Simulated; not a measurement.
In doubt: one-shot GW on d or f shells is unsure, so the values of those runs are not to be relied on.

Rows from a G0W0 calculation on Si3NiP4 (I-42m) (G0W0 on LDA, plane waves, PAW; 4×4×4 mesh, 1091 empty bands, screening to 230 eV), in eV. Spin-orbit coupling is left out.

```csv
row,k,band,start,Σx,Σc at the solution,Vxc
A,Γ,v1,8.615,-23.496,2.277,-21.232
B,Γ,c2,9.301,-12.542,-3.362,-16.221
C,Γ,c1,9.116,-18.479,-1.706,-20.504
D,"(-0.500, -0.500, -0.500)",c1,8.909,-9.167,-3.783,-13.164
E,"(-0.500, -0.500, -0.500)",v1,7.680,-30.617,4.337,-26.590
F,"(-0.500, -0.500, -0.500)",c2,9.005,-15.560,-2.437,-18.344
```

Question: Work out each quasiparticle level and how far it moved.

The quasiparticle equation reads E = start + Σx + Σc(E) − Vxc.

```csv
row,E (eV),shift (eV)
A,8.628,+0.013
B,9.617,+0.316
C,9.436,+0.320
D,9.123,+0.214
E,7.990,+0.309
F,9.352,+0.347
```

Limits: not at the basis limit; no spin polarisation; d states lean on the start; coarse k mesh.

Run time: 3.1 min on 1 × NVIDIA H100 80GB HBM3 (shared by up to 6 runs) with 3 threads of AMD EPYC 7R13 (Zen 3), shared host (G0W0, LDA, Si3NiP4, 8 atoms, k-mesh 4×4×4, cutoff 420 eV, 1091 empty bands, screening cutoff 230 eV, contour deformation).

[Paths, hosts, dates, memory and timing lines, banners, echoed tables and standing remarks are left out of the program output.]

[Logs are printed without paths, hosts, clocks, repeated set-up lines and the standing remarks that a program may print on its own settings, such as how far it seeks lower states.]

[Runs of the session that timed out or met a known fault of the program may be left out.]

[Cells called generated may have been cut or substituted from an entry of the Crystallography Open Database or the Materials Project.]

[Hosts, paths, dates, database ids (printed as entryN), source tags and the programs' standing remarks are cut or masked in the printed files.]
